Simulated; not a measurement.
**Si_Zn (−1) in a 54-atom cell of ZnS (F-43m)**

How does the lattice of ZnS (F-43m) respond to Si_Zn at charge −1, and which states lie at the filling edge? The model is a cell of 54 host atoms with 1 Zn taken out and 1 Si put in.

Program: an electronic-structure code. Level of theory: plane-wave PAW DFT, r2SCAN; relaxation and single points of a defect supercell at fixed charge in a uniform background. Results are calculated unless marked as measured.

## Step 1: The structure

The cell holds 54 atoms: 26 Zn, 27 S and 1 Si. Its edges and angles: a = 11.435 Å, b = 11.435 Å, c = 11.435 Å, α = 60.0°, β = 60.0°, γ = 60.0°. It derives from ZnS (space group F-43m). Nearest the centre at fractional (0.667, 0.333, 0.667): Si47 at 0.00 Å, S22 at 2.33 Å, S40 at 2.33 Å, S24 at 2.33 Å, S28 at 2.33 Å, Zn11 at 3.81 Å, Zn51 at 3.81 Å, Zn43 at 3.81 Å. The cell carries charge −1.

As a file:

```xyz
54
Lattice="0.0000 8.0855 8.0855 8.0855 0.0000 8.0855 8.0855 8.0855 0.0000" Properties=species:S:1:pos:R:3 pbc="T T T"
Zn    0.0000    0.0000    0.0000
S     4.0427    4.0427    4.0427
Zn    2.6952    2.6952    0.0000
S     6.7379    6.7379    4.0427
Zn    5.3903    5.3903    0.0000
S     9.4331    9.4331    4.0427
Zn    2.6952    0.0000    2.6952
S     6.7379    4.0427    6.7379
Zn    5.3903    2.6952    2.6952
S     9.4331    6.7379    6.7379
Zn    8.0855    5.3903    2.6952
S    12.1282    9.4331    6.7379
Zn    5.3903    0.0000    5.3903
S     9.4331    4.0427    9.4331
Zn    8.0855    2.6952    5.3903
S    12.1282    6.7379    9.4331
Zn   10.7806    5.3903    5.3903
S    14.8234    9.4331    9.4331
Zn    0.0000    2.6952    2.6952
S     4.0427    6.7379    6.7379
Zn    2.6952    5.3903    2.6952
S     6.7379    9.4331    6.7379
Zn    5.3903    8.0855    2.6952
S     9.4331   12.1282    6.7379
Zn    2.6952    2.6952    5.3903
S     6.7379    6.7379    9.4331
Zn    5.3903    5.3903    5.3903
S     9.4331    9.4331    9.4331
Zn    8.0855    8.0855    5.3903
S    12.1282   12.1282    9.4331
Zn    5.3903    2.6952    8.0855
S     9.4331    6.7379   12.1282
Zn    8.0855    5.3903    8.0855
S    12.1282    9.4331   12.1282
Zn   10.7806    8.0855    8.0855
S    14.8234   12.1282   12.1282
Zn    0.0000    5.3903    5.3903
S     4.0427    9.4331    9.4331
Zn    2.6952    8.0855    5.3903
S     6.7379   12.1282    9.4331
Zn    5.3903   10.7806    5.3903
S     9.4331   14.8234    9.4331
Zn    2.6952    5.3903    8.0855
S     6.7379    9.4331   12.1282
Zn    5.3903    8.0855    8.0855
S     9.4331   12.1282   12.1282
Si    8.0855   10.7806    8.0855
S    12.1282   14.8234   12.1282
Zn    5.3903    5.3903   10.7806
S     9.4331    9.4331   14.8234
Zn    8.0855    8.0855   10.7806
S    12.1282   12.1282   14.8234
Zn   10.7806   10.7806   10.7806
S    14.8234   14.8234   14.8234
```

The host's dielectric constants go in as inputs: 6.09 for the electrons alone, 9.21 with the ions, computed on the host (DFPT, PBEsol, on the r2SCAN cell), and a cell off the functional's own equilibrium shifts the ionic part.

The cell's shortest repeat is 11.4 Å.

Spin is on, and the cell's moment is fixed at 1 μB.

## Step 2: Geometry, r2SCAN

Each atom starts 0.05 Å or so off its site in a random direction: a symmetric start keeps its symmetry, and would miss off-centre moves and Jahn–Teller distortions. Forces are taken at one point at (¼, ¼, ¼). The cell holds 1 electron more than the neutral one, with a uniform background that keeps it neutral on the whole. The electron count is odd, so at least one spin is unpaired; this run locks the moment at 1 μB.

qm1_M1.relax/input.yaml reads:

```yaml
crystal:
  lattice:
    - [0.0, 2.69516123, 2.69516123]
    - [2.69516123, 0.0, 2.69516123]
    - [2.69516123, 2.69516123, 0.0]
  atoms:
    - { symbol: Zn, position: [0.0, 0.0, 0.0] }
    - { symbol: S, position: [0.75, 0.75, 0.75] }
  supercell: [3, 3, 3]
  defects: [{ substitution: { at: 46, symbol: Si } }]
total_charge: -1
basis:
  ecutwfc: 500
  xc_grid: 2
hamiltonian:
  xc: r2scan
  pseudopotentials: { kind: paw, paw: { folder: soft_1 } }
kpoints:
  mp_grid: { grid: [1, 1, 1], shift: [0.25, 0.25, 0.25] }
magnetization:
  spin_polarized: true
  initial_magnetization: 1
  spin_locking: { lock_magnetization: hard }
scf:
  occupations: { method: fixed }
  max_iter: 80
output:
  forces: true
  charged_corrections: { epsilon: 6.09, static_epsilon: 9.21 }
relax:
  f_tol: 0.02
  max_steps: 80
  random_displacement: { amplitude: 0.05, seed: 5898 }
checkpoint:
  write: "../qm1_M1.relax.run"
  compress: false
  write_wavefunctions: true
  write_every: 100000
```

On the command line:

```
> dft run input.yaml --threads 4 --pin off --max-ram 15073MiB --backend cpu --events-out ev --progress --plain --runs-dir out
```

Numbers of over 12 decimals in the logs are rounded to 6 here.

The program printed:

```text
[... repeated set-up lines and file paths are left out, and long positions are rounded to six places ...]
Warning: This run holds its total moment fixed (magnetization.spin_locking.lock_magnetization: hard) and mixes its density by anderson or broyden (scf.mixing.algorithm, typed or taken by auto). [...]
Engine: dft, x86_64-unknown-linux-gnu
Pseudopotentials: kind: paw
Pseudopotential: Zn, paw, valence charge 12, recommended cutoff 500 eV (meta_gga), soft_1/Zn.paw
Pseudopotential: S, paw, valence charge 6, recommended cutoff 500 eV (meta_gga), soft_1/S.paw
Pseudopotential: Si, paw, valence charge 4, recommended cutoff 500 eV (meta_gga), soft_1/Si.paw
Functional definition: r2SCAN
  parameter k0 = 0.174
  parameter k1 = 0.065
  parameter a1 = 4.9479
  exchange = r2scan_x(k0 = k0, k1 = k1, a1 = a1)
  correlation = r2scan_c
Crystal: 54 atoms, lattice volume = 1057.178 Å³
Basis set: ecut = 500 eV, 26813 PW (Γ), exchange–correlation on 180×180×180 points (8 copies of the dense FFT grid, shifted against one another)
Bands: 294, of which v1, the nominal top of the filled ones, is band 240 counted from 1 (239 counted from 0)
Symmetry: 1 space group operations
k-points: 1
Non-local potential: Zn, projectors of the file, l = 0: 2, l = 1: 2, l = 2: 3, l = 3: 1
Non-local potential: S, projectors of the file, l = 0: 2, l = 1: 2, l = 2: 1
Non-local potential: Si, projectors of the file, l = 0: 2, l = 1: 2, l = 2: 1
PAW form: soft (Blöchl's): semilocal exchange-correlation on the pseudo side does not see the compensation charge
PAW frozen core: Zn, regenerated for the run's functional (the file was generated under x = pbe(κ = 0.804, μ = 0.219515), c = pbe(β = 0.066725))
PAW frozen core: S, regenerated for the run's functional (the file was generated under x = pbe(κ = 0.804, μ = 0.219515), c = pbe(β = 0.066725))
PAW frozen core: Si, regenerated for the run's functional (the file was generated under x = pbe(κ = 0.804, μ = 0.219515), c = pbe(β = 0.066725))
PAW one-centre angular grid: Zn, 590 points (default); XC on 160 Gauss nodes
PAW one-centre angular grid: S, 302 points (default); XC on 160 Gauss nodes
PAW one-centre angular grid: Si, 302 points (default); XC on 160 Gauss nodes
Initial density: superposition of atomic densities (chi_scale 0.1, normalization cell, long waves kept (reshape's long-wave potential 0.18 eV rms))
Starting moments: Σ|m| = 1 μB on 54 of 54 sites
Initial wavefunctions: pseudopotential atomic-orbital guess
Functional: x = r2scan, c = r2scan; τ floored in thin density (d = 2e-4 eV/Å³)
SCF iter   1: F=—  HF=-111601.624615 eV  |F-HF|=—  |Δ(HF+E_count)|=         —  Δρ=2.42e-2 (↑2.21e-2 ↓2.42e-2)  dr2=1.51e1  dr2_τ=1.07e-1  dr2_m=1.94e-2  M=1.000 μB ∫|m|=1.005 μB  β_m=1.20  ethr=3.10e-3  ⟨swp⟩=5.0  Hψ=2146  notcnv=0  defer=100
preconditioner: auto → Resta (q_TF=auto, 2.391 Å⁻¹)  ε∞=5.5  [insulator: Δε(μ)=0.531 eV  Ē_g=11.755 eV  n_scr=258 (ndim 8)  ℏωp=25.0 eV  f_vac=0.000  ε∞_Penn≈5.5]
spin=Collinear: Resta preconditioning applied to the charge; magnetization (m = ρ↑ − ρ↓) channel mixes plain (no charge-response kernel on spin).
SCF iter   2: F=—  HF=-111600.849106 eV  |F-HF|=—  |Δ(HF+E_count)|=   7.76e-1  Δρ=1.43e-2 (↑1.43e-2 ↓1.41e-2)  dr2=6.34e0  dr2_τ=1.03e-2  dr2_m=6.86e-4  M=1.000 μB ∫|m|=1.081 μB  β_m=1.20  ethr=3.10e-3  ⟨swp⟩=3.0  Hψ=992  notcnv=0  defer=100  κ⁻¹=1.0e0(r=1)
SCF iter   3: F=—  HF=-111600.717948 eV  |F-HF|=—  |Δ(HF+E_count)|=   1.31e-1  Δρ=5.39e-3 (↑5.29e-3 ↓5.39e-3)  dr2=1.04e0  dr2_τ=2.75e-3  dr2_m=1.57e-3  M=1.000 μB ∫|m|=1.150 μB  β_m=1.20  ethr=1.32e-3  ⟨swp⟩=4.5  Hψ=977  notcnv=0  defer=104  κ⁻¹=3.8e-2(r=2)
SCF iter   4: F=—  HF=-111600.733781 eV  |F-HF|=—  |Δ(HF+E_count)|=   1.58e-2  Δρ=2.01e-3 (↑1.94e-3 ↓2.01e-3)  dr2=1.55e-1  dr2_τ=6.69e-4  dr2_m=1.30e-3  M=1.000 μB ∫|m|=1.165 μB  β_m=1.20  ethr=2.18e-4  ⟨swp⟩=4.0  Hψ=1132  notcnv=0  defer=103  κ⁻¹=9.6e-3(r=3)
SCF iter   5: F=—  HF=-111600.763281 eV  |F-HF|=—  |Δ(HF+E_count)|=   2.95e-2  Δρ=1.19e-3 (↑1.19e-3 ↓1.10e-3)  dr2=5.06e-2  dr2_τ=1.86e-4  dr2_m=1.75e-4  M=1.000 μB ∫|m|=1.166 μB  β_m=1.20  ethr=3.24e-5  ⟨swp⟩=3.0  Hψ=498  notcnv=0  defer=105  κ⁻¹=3.9e-3(r=4)
SCF iter   6: F=—  HF=-111600.770714 eV  |F-HF|=—  |Δ(HF+E_count)|=   7.43e-3  Δρ=5.28e-4 (↑4.61e-4 ↓5.28e-4)  dr2=7.78e-3  dr2_τ=3.21e-5  dr2_m=4.43e-5  M=1.000 μB ∫|m|=1.173 μB  β_m=1.20  ethr=1.06e-5  ⟨swp⟩=3.5  Hψ=923  notcnv=0  defer=105  κ⁻¹=3.6e-4(r=5)
SCF iter   7: F=—  HF=-111600.771580 eV  |F-HF|=—  |Δ(HF+E_count)|=   8.66e-4  Δρ=3.81e-4 (↑3.81e-4 ↓3.55e-4)  dr2=3.87e-3  dr2_τ=1.45e-5  dr2_m=7.51e-6  M=1.000 μB ∫|m|=1.175 μB  β_m=1.20  ethr=1.62e-6  ⟨swp⟩=1.5  Hψ=802  notcnv=0  defer=105  κ⁻¹=1.2e-4(r=6)
SCF iter   8: F=—  HF=-111600.772302 eV  |F-HF|=—  |Δ(HF+E_count)|=   7.23e-4  Δρ=9.51e-5 (↑9.51e-5 ↓8.20e-5)  dr2=2.42e-4  dr2_τ=1.25e-6  dr2_m=2.64e-6  M=1.000 μB ∫|m|=1.172 μB  β_m=1.20  ethr=8.07e-7  ⟨swp⟩=2.0  Hψ=971  notcnv=0  defer=105  κ⁻¹=6.9e-6(r=7)
SCF iter   9: F=—  HF=-111600.772463 eV  |F-HF|=—  |Δ(HF+E_count)|=   1.61e-4  Δρ=8.20e-5 (↑7.70e-5 ↓8.20e-5)  dr2=1.53e-4  dr2_τ=5.82e-7  dr2_m=2.83e-7  M=1.000 μB ∫|m|=1.171 μB  β_m=1.20  ethr=5.05e-8  ⟨swp⟩=2.0  Hψ=940  notcnv=0  defer=105  κ⁻¹=2.6e-6(r=8)
SCF iter  10: F=—  HF=-111600.772520 eV  |F-HF|=—  |Δ(HF+E_count)|=   5.72e-5  Δρ=1.90e-5 (↑1.86e-5 ↓1.90e-5)  dr2=1.27e-5  dr2_τ=7.41e-8  dr2_m=2.36e-7  M=1.000 μB ∫|m|=1.170 μB  β_m=1.20  ethr=3.19e-8  ⟨swp⟩=2.0  Hψ=913  notcnv=0  defer=105  κ⁻¹=1.1e-6(r=8)
SCF iter  11: F=-111600.772504 eV  HF=-111600.772507 eV  |F-HF|=3.05e-6  |Δ(HF+E_count)|=   1.34e-5  Δρ=1.23e-5 (↑1.23e-5 ↓1.21e-5)  dr2=4.53e-6  dr2_τ=2.96e-8  dr2_m=2.51e-8  M=1.000 μB ∫|m|=1.170 μB  ethr=2.09e-9  ⟨swp⟩=4.0  Hψ=1979  notcnv=0
SCF 1 converged in 11 iterations: F = -111600.772504 eV  dr2 = 4.53e-6
  greatest PAW one-centre occupation: 0.984 electrons in one spin orbital (limit 2), on the Zn atom at site 50 (counted from 0), in its partial waves of l = 2
relax step   1: F+E_penalty+E_count = -111600.77250401 eV  Δ(F+E_penalty+E_count) = +0.000e0 eV  max|allowed force component| = 9.485e-1 eV/Å  Δτ_max = 0.0000 Å  (11 SCF iters, dr2 threshold 1.00e-5 eV, accepted)
[... the SCF cycles and remarks between the steps are left out from here to the last step ...]
relax step   2: F+E_penalty+E_count = -111601.45322421 eV  Δ(F+E_penalty+E_count) = -6.807e-1 eV  max|allowed force component| = 6.172e-1 eV/Å  Δτ_max = 0.1022 Å  (7 SCF iters, dr2 threshold 5.62e-5 eV, accepted)
[...]
SCF iter   5: F=—  HF=-111602.405512 eV  |F-HF|=—  |Δ(HF+E_count)|=   6.82e-4  Δρ=2.25e-5 (↑2.25e-5 ↓2.19e-5)  dr2=2.68e-5  dr2_τ=5.41e-8  dr2_m=1.68e-7  M=1.000 μB ∫|m|=1.142 μB  β_m=1.20  ethr=1.47e-8  ⟨swp⟩=3.5  Hψ=1393  notcnv=0  defer=101  κ⁻¹=6.2e-4(r=4)
SCF iter   6: F=—  HF=-111602.405512 eV  |F-HF|=—  |Δ(HF+E_count)|=   2.19e-7  Δρ=1.21e-5 (↑9.60e-6 ↓1.21e-5)  dr2=4.41e-6  dr2_τ=2.07e-8  dr2_m=3.67e-7  M=1.000 μB ∫|m|=1.142 μB  β_m=1.20  ethr=5.60e-9  ⟨swp⟩=3.0  Hψ=1392  notcnv=0  defer=101  κ⁻¹=4.0e-4(r=5)
SCF iter   7: F=—  HF=-111602.405516 eV  |F-HF|=—  |Δ(HF+E_count)|=   3.89e-6  Δρ=5.47e-6 (↑5.14e-6 ↓5.47e-6)  dr2=1.11e-6  dr2_τ=6.51e-9  dr2_m=4.66e-8  M=1.000 μB ∫|m|=1.142 μB  β_m=1.20  ethr=9.20e-10  ⟨swp⟩=3.5  Hψ=1393  notcnv=0  defer=101  κ⁻¹=7.7e-5(r=6)
SCF iter   8: F=—  HF=-111602.405517 eV  |F-HF|=—  |Δ(HF+E_count)|=   6.53e-7  Δρ=3.30e-6 (↑3.16e-6 ↓3.30e-6)  dr2=4.09e-7  dr2_τ=1.96e-9  dr2_m=1.57e-9  M=1.000 μB ∫|m|=1.142 μB  β_m=1.20  ethr=2.31e-10  ⟨swp⟩=3.0  Hψ=1392  notcnv=0  defer=101  κ⁻¹=1.8e-5(r=7)
SCF iter   9: F=—  HF=-111602.405517 eV  |F-HF|=—  |Δ(HF+E_count)|=   1.85e-7  Δρ=1.10e-6 (↑1.10e-6 ↓1.10e-6)  dr2=4.88e-8  dr2_τ=1.83e-10  dr2_m=1.06e-9  M=1.000 μB ∫|m|=1.142 μB  β_m=1.20  ethr=2.09e-11  ⟨swp⟩=3.0  Hψ=2411  notcnv=0  κ⁻¹=1.2e-6(r=8)
SCF iter  10: F=-111602.405517 eV  HF=-111602.405517 eV  |F-HF|=3.32e-9  |Δ(HF+E_count)|=   3.23e-8  Δρ=6.58e-7 (↑6.37e-7 ↓6.58e-7)  dr2=1.91e-8  dr2_τ=6.34e-11  dr2_m=2.26e-10  M=1.000 μB ∫|m|=1.142 μB  ethr=1.02e-11  ⟨swp⟩=4.0  Hψ=1979  notcnv=0
SCF 11 converged in 10 iterations: F = -111602.405517 eV  dr2 = 1.91e-8
relax step  11: F+E_penalty+E_count = -111602.40551695 eV  Δ(F+E_penalty+E_count) = -2.011e-3 eV  max|allowed force component| = 1.238e-2 eV/Å  Δτ_max = 0.0297 Å  (10 SCF iters, accepted)
NSCF: frozen V_eff on 1 k-points
the band table was solved once a step of the walk had ended and its energy, with any forces and stress, was formed, with the checks that follow a solve (2633 applications of the Hamiltonian). They found nothing against the state; [...]
iter 1 solved again at ethr=3.99e-12 eV; its pass at ethr=3.10e-3 eV (dr2=1.91e-8 eV) is discarded
SCF iter   1: F=—  HF=-111602.405517 eV  |F-HF|=—  |Δ(HF+E_count)|=         —  Δρ=6.58e-7 (↑6.37e-7 ↓6.58e-7)  dr2=1.91e-8  dr2_τ=6.34e-11  dr2_m=2.26e-10  M=1.000 μB ∫|m|=1.142 μB  β_m=1.20  ethr=3.99e-12  ⟨swp⟩=2.0  Hψ=2114  notcnv=0
SCF iter   2: F=-111602.405517 eV  HF=-111602.405517 eV  |F-HF|=3.07e-9  |Δ(HF+E_count)|=   4.35e-9  Δρ=5.00e-7 (↑4.97e-7 ↓5.00e-7)  dr2=1.24e-8  dr2_τ=3.19e-11  dr2_m=1.99e-11  M=1.000 μB ∫|m|=1.142 μB  ethr=3.99e-12  ⟨swp⟩=2.5  Hψ=1076  notcnv=0
SCF 12 converged in 2 iterations: F = -111602.405517 eV  dr2 = 1.24e-8
NSCF: frozen V_eff on 1 k-points
the band table was solved once a step of the walk had ended and its energy, with any forces and stress, was formed, with the checks that follow a solve (1814 applications of the Hamiltonian). They found nothing against the state; [...]
SCF converged after 2 iterations
Stability not checked: this state was not tested for a lower state beside it, because the mixer in use, unlike msr1, does not test its closes by its own steps (another_mixer; see scf.mixing.algorithm and scf.lower_state_search)
Magnetization: 1.0000 μB (240.0000 up, 239.0000 down)
Absolute magnetization: 1.1494 μB (∫|ρ↑−ρ↓|, with the PAW one-centre terms)
Spin contamination: 0.0083 ħ² per cell (⟨S²⟩ above its minimum at these occupations)
Per-site moments (μB) at R_I (Å): [(0.00168459, 0.957771), (0.00114346, 0.956415), (-4.478576523224158e-6, 0.962450), [... 51 left out ...]
Free energy (F): -111602.405517 eV
Harris-Foulkes:  -111602.405517 eV  (|F-HF|=3.07e-9)
Internal energy: -111602.405517 eV  (E = F + TS)
E sigma→0 (E₀):  -111602.405517 eV
Fermi energy:    8.052931 (↑ 8.052931, ↓ 6.758080) eV
--- Per-component energies (eV) ---
  E_band       = -36.148110
  E_kinetic    = 6719.164803
  E_local      = -59865.050137  (includes V_loc(G=0)·N_el)
  E_nonlocal   = 22445.168030
  E_hartree    = 22957.193772
  E_xc         = -4151.526985
  E_vxc        = -3809.462892  (∫ρ·V_xc dr)
  E_paw        = -67006.347510  (= ΣΔE_a)
  E_vpaw       = -11624.804237  (= ΣTr[D̂ρ^β])
  E_aug_tail   = 0.001833  (compensation charges beyond the density's cutoff)
  E_vtau       = 184.446418  (kinetic-family band-sum trace: ∫τ·v_τ [+ j·A + Jᵃ·Aᵃ] dr)
  E_ewald      = -32693.221150
  E_core_change = -7.788173  (= ΣΔE_core)
  E_smearing   = -0.000000  (= −TS)
  E_closure    = -0.000000  (closes the sum)
  E_deformation_potential = -11.931048  (in the stress; not in F)
  Σ components = -111602.405517   (vs F -111602.405517, Δ=0.00e0)
--- Forces (eV/Å), atoms counted from 1 ---
  atom   1  Zn    -0.00110436     0.00106404     0.00003111
  atom   2  S      0.00125797    -0.00021703    -0.00004384
  [... 8 atoms left out ...]
  atom  11  Zn     0.00387645     0.00128264     0.00313484
  [... 10 atoms left out ...]
  atom  22  S      0.00311400     0.00383059     0.00415172
  [... 1 atom left out ...]
  atom  24  S     -0.00391031     0.00202178     0.00173045
  atom  25  Zn    -0.00219070     0.00147414     0.00292279
  [... 2 atoms left out ...]
  atom  28  S      0.00261959     0.00189253     0.00242627
  [... 6 atoms left out ...]
  atom  35  Zn    -0.00206618     0.00223247    -0.00011761
  [... 4 atoms left out ...]
  atom  40  S      0.00226853     0.00129428    -0.00291374
  [... 2 atoms left out ...]
  atom  43  Zn     0.00330537     0.00227248     0.00276439
  [... 3 atoms left out ...]
  atom  47  Si    -0.00920612    -0.00335770    -0.01236432
  [... 5 atoms left out ...]
  atom  53  Zn     0.00254073    -0.00014630     0.00260638
  [... 1 atom left out ...]
  max |Σ_I F_I| component: 1.77e-3 eV/Å
--- Charged-cell corrections in eV (Makov–Payne, q = -1.000 e, ε = 9.210) ---
  F (periodic)     = -111602.405517  (uncorrected; the corrections below are reported, never added to it)
  E_corr1          = +0.221642  (monopole, q²α_M/2εL)
  F Makov-Payne    = -111602.183875  (F + E_corr1; no measured alignment; for a localised charge, not one spread in a band: unchecked)
  no potential alignment in this run, which stands beside a crystal: run the host's input off dft write-host-input, and read the two finished runs by dft place-levels (neither reads a slab, a wire or a sheet, whose cell leaves a vacuum)
--- Band table (eV) ---
  k-point 0 ↑: bands = ["-8.1327", "-7.7434", "-7.5394", "-7.5393", [... 286 left out ...] "12.6672", "12.7672", "12.8598", "12.8607"]
  k-point 0 ↓: bands = ["-8.1185", "-7.7307", "-7.5297", "-7.5296", [... 286 left out ...] "12.6787", "12.8305", "12.8744", "12.8752"]
--- Relaxed structure (11 steps of the walk, 11 accepted, 0 SCFs on fresh bases) ---
  F+E_penalty+E_count = -111602.40551695 eV   max|allowed force component| = 1.238e-2 eV/Å
  atoms:
    - { symbol: Zn, position: [-0.001052, -0.001823, -7.175248012305439e-5] }
    - { symbol: S, position: [0.249482, 0.248794, 0.250224] }
    [... 8 atoms left out ...]
    - { symbol: Zn, position: [-0.003990, 0.334487, 0.668028] }
    [... 10 atoms left out ...]
    - { symbol: S, position: [0.587894, 0.254741, 0.588849] }
    [... 1 atom left out ...]
    - { symbol: S, position: [0.572374, 0.240297, 0.939009] }
    - { symbol: Zn, position: [0.327425, 0.331494, 0.001947] }
    [... 2 atoms left out ...]
    - { symbol: S, position: [0.572007, 0.605963, 0.573016] }
    [... 6 atoms left out ...]
    - { symbol: Zn, position: [0.327174, 0.668574, 0.664877] }
    [... 4 atoms left out ...]
    - { symbol: S, position: [0.938463, 0.240059, 0.573153] }
    [... 2 atoms left out ...]
    - { symbol: Zn, position: [0.667092, 0.334520, -0.003036] }
    [... 3 atoms left out ...]
    - { symbol: Si, position: [0.702483, 0.370603, 0.703065] }
    [... 5 atoms left out ...]
    - { symbol: Zn, position: [0.667750, 0.661336, 0.668681] }
    [... 1 atom left out ...]
```

Run time: 14 min. Hardware: 4 threads of Intel Xeon Platinum 8259CL at 2.50GHz (Skylake/Cascade Lake), shared host; peak memory 5 GiB; 54 min of CPU time.

Relaxation path:

| step | energy less that of the first step (eV) | largest force component (eV/Å) |
| --- | --- | --- |
| 1 | 0.0000 | 0.9485 |
| 2 | -0.6807 | 0.6171 |
| 3 | -1.0595 | 0.2015 |
| 4 | -1.1798 | 0.2626 |
| 5 | -1.2990 | 0.3293 |
| 6 | -1.4142 | 0.4629 |
| 7 | -1.5200 | 0.4102 |
| 8 | -1.5930 | 0.1208 |
| 9 | -1.5973 | 0.1939 |
| 10 | -1.6310 | 0.0280 |
| 11 | -1.6330 | 0.0124 |

The atoms that moved most (Å, from the sites as typed, ahead of the random displacement, the mean shift of all atoms taken out):

| atom | dx | dy | dz | length |
| --- | --- | --- | --- | --- |
| Si47 | 0.590 | 0.584 | 0.593 | 1.020 |
| S28 | 0.094 | -0.175 | 0.093 | 0.219 |
| S40 | -0.168 | 0.094 | 0.098 | 0.216 |
| S24 | 0.097 | 0.092 | -0.165 | 0.212 |
| S22 | 0.077 | 0.081 | 0.077 | 0.136 |
| Zn45 | 0.050 | 0.052 | -0.091 | 0.116 |
| Zn29 | -0.091 | 0.052 | 0.050 | 0.116 |
| Zn41 | 0.046 | -0.092 | 0.046 | 0.113 |

The largest force component ends at 0.0124 eV/Å, within the tolerance of 0.02 eV/Å. The energy fell by 1.63 eV, counted from the randomly displaced start.

Neighbours of Si47 at the end:

| atom | distance (Å) |
| --- | --- |
| S28 | 2.425 |
| S24 | 2.428 |
| S40 | 2.428 |
| Zn53 | 2.982 |
| Zn11 | 3.005 |
| Zn43 | 3.008 |
| S22 | 3.218 |
| S46 | 3.636 |
| S30 | 3.638 |
| S42 | 3.639 |

Among the bonds that opened: S22–Si47 2.33 to 3.22 Å.

(Part 1 of 2 ends here.)

[Logs are printed without paths, hosts, clocks, repeated set-up lines and the standing remarks that a program may print on its own settings, such as how far it seeks lower states.]

[Hosts, paths, dates, database ids (printed as entryN), source tags and the programs' standing remarks are cut or masked in the printed files.]

[A defect's name tells the site on which it was built; relaxed atoms can leave that site.]

[For some hosts the program warned that the k-mesh of the response run may be too coarse for force constants and the static dielectric constant; such warnings are not shown here.]
